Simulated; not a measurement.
# ZnSe (Stilleite, F-43m): modes against uniaxial strain along [001], part 3 of 3

Aim: how do the optical modes of ZnSe (Stilleite, F-43m) shift and split under this strain?

DFT PBE, scalar-relativistic, plane waves, PAW; PAW set soft_1.

So far, mean high-frequency dielectric constant: step 4 (zone-centre response at rest) 7.36; step 6 (strain 4 %) 7.45.

## Step 7: A member of the series: uniaxial strain of -4 % along [001]

The cell takes a uniaxial strain of -4 % along [001]. The strained length and the angles are held, while the rest of the cell and the atoms relax.

File input.yaml:

```yaml
crystal:
  lattice:
    - [0.0, 2.8985355851, 2.751661914]
    - [2.8985355851, 0.0, 2.751661914]
    - [2.8985355851, 2.8985355851, 0.0]
  atoms:
    - { symbol: Zn, position: [0.0, 0.0, 0.0] }
    - { symbol: Se, position: [0.75, 0.75, 0.75] }
  conventional_axes: [[-1, 1, 1], [1, -1, 1], [1, 1, -1]]
kpoints:
  mp_grid: { grid: [12, 12, 12] }
hamiltonian:
  xc: pbe
  pseudopotentials: { kind: paw, paw: { folder: soft_1 } }
scf:
  occupations: { method: gaussian, width: 0.02 }
output:
  forces: true
  stress: true
  eigenvalues: true
relax:
  adjacent_minimum: "off"
  f_tol: 0.001
  max_steps: 60
  cell: { stress_tol: 0.01, fix: [c, angles] }
```

Started as:

```console
> dft run input.yaml --threads 4 --pin off --max-ram 10240MiB --backend cpu --events-out ev --progress --plain --runs-dir out
```

Numbers of over 12 decimals in the logs are rounded to 6 here.

What it wrote:

```text
[...]
Crystal: 2 atoms, lattice volume = 46.236 Å³
Basis set: ecut = 420 eV, 925 PW (Γ), exchange–correlation on 54×54×60 points (8 copies of the dense FFT grid, shifted against one another)
Bands: 18, of which v1, the nominal top of the filled ones, is band 14 counted from 1 (13 counted from 0)
Symmetry: 8 space group operations
[...]
k-points: 163 of 1728 (time reversal used)
[...]
k-point 162: bands = [... 10 lower, 0.3308, 1.7963, 3.9423, 3.9423, 9.1273, 9.3503, 17.1039, 17.2815]
--- Relaxed structure (3 steps of the walk, 3 accepted, 1 SCFs on fresh bases) ---
[...]
cell:  # Å, volume = 46.5915 Å³
    - [0, 2.909652, 2.751661914]
    - [2.909652, 0, 2.751661914]
    - [2.909652, 2.909652, 0]
  atoms:
    - { symbol: Zn, position: [0, 0, 0] }
    - { symbol: Se, position: [0.75, 0.75, 0.75] }
[key lines of the parts left out:]
SCF converged after 7 iterations
Free energy (F): -8789.537981 eV
Fermi energy:    6.876661 eV
P = ⅓ Tr σ = 0.5761 GPa (5.761 kbar)
```

Wall time 13 s (4 threads of Arm Neoverse V2, shared host); peak memory 0.5 GiB; 50 s of CPU time.

Relaxation path:

| step | energy less that of the first step (eV) | largest force component (eV/Å) | pressure (GPa) | volume (Å³) |
| --- | --- | --- | --- | --- |
| 1 | 0.0000 | 0.0000 | 1.05 | 46.24 |
| 2 | -0.0004 | 0.0000 | 0.71 | 46.49 |
| 3 | -0.0004 | 0.0000 | 0.58 | 46.59 |
| 4* | -0.0006 | 0.0000 | 0.58 | 46.59 |

Relaxation steps marked * repeat the geometry before them on a plane-wave basis chosen anew for their cell, so energy and pressure can jump there.

The run keeps the 8 symmetry operations that it works with, so distortions that break them were not tested.

| conventional cell, symmetrised | before | after | change |
| --- | --- | --- | --- |
| a (Å) | 4.099 | 4.115 | +0.4 % |
| b (Å) | 4.099 | 4.115 | +0.4 % |
| c (Å) | 5.503 | 5.503 | +0.0 % |
| volume (Å³/atom) | 23.12 | 23.30 | +0.8 % |

The relaxed structure:

```
Zn Se
1.0
     0.00000    2.90965    2.75166
     2.90965    0.00000    2.75166
     2.90965    2.90965    0.00000
Zn Se
1 1
Direct
  0.00000 0.00000 0.00000
  0.75000 0.75000 0.75000
```

Numbers from this step:

| Item | Value |
| --- | --- |
| pressure | 0.5761 GPa |
| gap on the k-mesh | 1.062 eV |
| volume per atom | 23.30 Å³ |

The forces vanish by symmetry.

The cell grew by 0.8 % in volume.

## Step 8: Zone-centre modes of the member: uniaxial strain of -4 % along [001]

The zone-centre modes follow for uniaxial strain of -4 % along [001], with the response to a field.

input.yaml, the sections that differ from step 7:

```yaml
crystal:
  lattice:
    - [0.0, 2.9096518587, 2.751661914]
    - [2.9096518587, 0.0, 2.751661914]
    - [2.9096518587, 2.9096518587, 0.0]
  atoms:
    - { symbol: Zn, position: [0.0, 0.0, 0.0] }
    - { symbol: Se, position: [0.75, 0.75, 0.75] }
scf:
  occupations: { method: fixed }
output:
  eigenvalues: true
phonons:
  method: dfpt
  dielectric: true
  rigid_motions: translations
# kpoints, hamiltonian: as in step 7
# relax: removed
```

What it wrote:

```text
[...]
Crystal: 2 atoms, lattice volume = 46.592 Å³
Basis set: ecut = 420 eV, 925 PW (Γ), exchange–correlation on 60×60×60 points (8 copies of the dense FFT grid, shifted against one another)
Bands: 18, of which v1, the nominal top of the filled ones, is band 14 counted from 1 (13 counted from 0)
Symmetry: 8 space group operations
k-points: 868 of 1728 (irreducible under 1 space group operation, time reversal used)
[...]
optical modes at Γ + LO–TO along q̂ = [1.0000, 0.0000, 0.0000]:
      ω (cm⁻¹)  modes    IR ((D/Å)²/amu)
[...]
optical modes at Γ + LO–TO along q̂ = [0.0000, 1.0000, 0.0000]:
      ω (cm⁻¹)  modes    IR ((D/Å)²/amu)
[...]
198.46      1             2.9837
        240.34      1             2.9837
  optical modes at Γ + LO–TO along q̂ = [0.0000, 0.0000, 1.0000]:
      ω (cm⁻¹)  modes    IR ((D/Å)²/amu)
        198.46      2             5.9673
        232.47      1             2.5010
[key lines of the parts left out:]
SCF converged after 10 iterations
Free energy (F): -8789.537981 eV
Fermi energy:    6.345720 eV
```

Elapsed: 3.1 min, on 4 threads; peak memory 3.4 GiB.

Numbers from this step:

- sum-rule residual before enforcement: 4.53e-5 eV/Å²
- miss of the charge sum rule: 6.86e-4 e
- estimated error of the dielectric tensor: 0.02029
- estimated error of the Born charges: 0.01713 e
- highest optical mode at the zone centre (no LO-TO term): 198.5 cm⁻¹
- lowest optical zone-centre mode: 195.5 cm⁻¹
- mean high-frequency dielectric constant: 7.367
- largest Born charge (third of the trace): 2.090 e
- mean static dielectric constant: 10.68
- top of the zone-centre spectrum with the field: 240.3 cm⁻¹

Without the LO-TO term. Patterns of degenerate modes are one choice out of their space. Modes at Γ, with each element's share of the kinetic energy:

| mode | frequency (cm⁻¹) | symmetry | Zn % | Se % |
| --- | --- | --- | --- | --- |
| 1 | 0.0 | acoustic | 45 | 55 |
| 2 | 0.0 | acoustic | 45 | 55 |
| 3 | 0.0 | acoustic | 45 | 55 |
| 4 | 195.5 | B2 | 55 | 45 |
| 5 | 198.5 | E | 55 | 45 |
| 6 | 198.5 | E | 55 | 45 |

Transverse modes. Infrared lines, with heights relative to the strongest:

| position (cm⁻¹) | label | relative intensity |
| --- | --- | --- |
| 196 | B2 | 42 |
| 198 | E | 100 |

Without the LO-TO term the lowest optical mode is real, 195 cm⁻¹, and the highest lies at 198.5 cm⁻¹.

The log warns of the k mesh: “the force constants stand on the 12×12×12 k-mesh, whose period is 11.98 times the interband length at k = (0.0000, 0.0000, 0.0000), direct gap 1.062 eV, under 14: take them and everything formed from them as unconverged”. So the frequencies of this run count as unconverged too.

## Step 9: All members side by side

The members are set side by side, also those not shown above.

Stress is positive in compression; energies are extrapolated to zero smearing, and E0 is that at rest; the axis is the direction of the strain; the edges not held and the atoms are relaxed in each cell. State of the crystal along the series:

| strain (%) | stress along the axis (GPa) | free strain along [100] (%) | free strain along [010] (%) | E - E0 (meV/atom) | gap on mesh (eV) | ε∞ along the axis | ε∞ across the axis, mean | ε0 along the axis | ε0 across the axis, mean | largest Born charge in size, a third of the trace (e) | top mode with the field, highest of q along x, y and z (cm⁻¹) |
| --- | --- | --- | --- | --- | --- | --- | --- | --- | --- | --- | --- |
| -4 | 1.725 | 1.512 | 1.512 | 5.336 | 1.062 | 7.235 | 7.432 | 10.23 | 10.9 | 2.09 | 240.3 |
| -3 | 1.325 | 1.124 | 1.124 | 3.035 | 1.084 | 7.261 | 7.406 | 10.35 | 10.85 | 2.091 | 239.2 |
| -2 | 0.9046 | 0.7435 | 0.7435 | 1.364 | 1.106 | 7.29 | 7.385 | 10.47 | 10.81 | 2.094 | 238 |
| -1 | 0.4637 | 0.3702 | 0.3702 | 0.3495 | 1.128 | 7.324 | 7.37 | 10.61 | 10.78 | 2.097 | 236.7 |
| 0 | 0.007081 | 0 | 0 | 0 | 1.15 | 7.362 | 7.362 | 10.76 | 10.76 | 2.1 | 235.3 |
| 1 | -0.4768 | -0.3531 | -0.3531 | 0.3444 | 1.122 | 7.404 | 7.36 | 10.93 | 10.76 | 2.105 | 235.7 |
| 2 | -0.9749 | -0.7026 | -0.7026 | 1.4 | 1.092 | 7.452 | 7.364 | 11.11 | 10.78 | 2.111 | 236.1 |
| 3 | -1.49 | -1.044 | -1.044 | 3.177 | 1.059 | 7.503 | 7.375 | 11.31 | 10.8 | 2.118 | 236.2 |
| 4 | -2.022 | -1.376 | -1.376 | 5.695 | 1.024 | 7.559 | 7.394 | 11.52 | 10.84 | 2.124 | 236.3 |

Without the LO-TO term; optical modes are counted from below at rest and tracked from member to member by their patterns, and modes that stay within 0.3 cm⁻¹ of each other stand once; labels, where given, are those at rest; the edges not held and the atoms are relaxed in each cell. Optical modes along the series:

| strain (%) | optical mode 1 T2, doublet (cm⁻¹) | optical mode 2 T2, singlet (cm⁻¹) |
| --- | --- | --- |
| -4 | 198.5 | 195.5 |
| -3 | 197.7 | 195.5 |
| -2 | 196.8 | 195.3 |
| -1 | 195.7 | 195 |
| 0 | 194.6 | 194.6 |
| 1 | 193.4 | 194 |
| 2 | 192.1 | 193.3 |
| 3 | 190.7 | 192.4 |
| 4 | 189.2 | 191.4 |

Value and slope at zero strain of a cubic (a lower polynomial where under five rows exist) through the rows within 2 % of rest. Slopes at rest:

| mode | frequency (cm⁻¹) | shift per percent of strain (cm⁻¹) | shift per GPa of compressive stress (cm⁻¹) |
| --- | --- | --- | --- |
| optical mode 1 T2, doublet | 194.6 | -1.17 | 2.49 |
| optical mode 2 T2, singlet | 194.6 | -0.49 | 1.05 |

## Step 10: Results

```json
{"members": "9", "highest optical mode at the zone centre (no LO-TO term), at rest": "194.6 cm⁻¹", "Young’s modulus along [001]": "47.0 GPa", "optical mode 1 T2, doublet, shift per percent": "-1.17 cm⁻¹", "optical mode 2 T2, singlet, shift per percent": "-0.49 cm⁻¹"}
```

The stress changes by 0.47 GPa for each percent, a Young’s modulus of 47 GPa along [001]. For each percent the free edge responds with -0.36 %. The strain lowers the symmetry: the level at 194.6 cm⁻¹ splits, into 198.5 and 195.5 cm⁻¹ at -4 %. Within 2 % of rest optical mode 2 T2, singlet bends away from a straight line, so a single slope holds only near rest. The fastest shift in the table of slopes is -1.2 cm⁻¹ for each percent (optical mode 1 T2, doublet), or 2.5 cm⁻¹ for each GPa of compressive stress. For small strain, the measured shift of a line that Raman or infrared light can see, divided by its slope, estimates the stress, if the state of stress is of this kind. For infrared-active modes these slopes hold for the transverse lines; longitudinal ones carry the field and shift otherwise. With the field response the log warns that the k mesh is coarse for the force constants too, so the frequencies are to be taken as unconverged. These are harmonic frequencies at zero temperature: anharmonic shifts, linewidths and thermal expansion are left out. Only the zone centre was solved, so an instability at another wavevector cannot show here.

[Logs are printed without paths, hosts, clocks, repeated set-up lines and the standing remarks that a program may print on its own settings, such as how far it seeks lower states.]

[Hosts, paths, dates, database ids (printed as entryN), source tags and the programs' standing remarks are cut or masked in the printed files.]
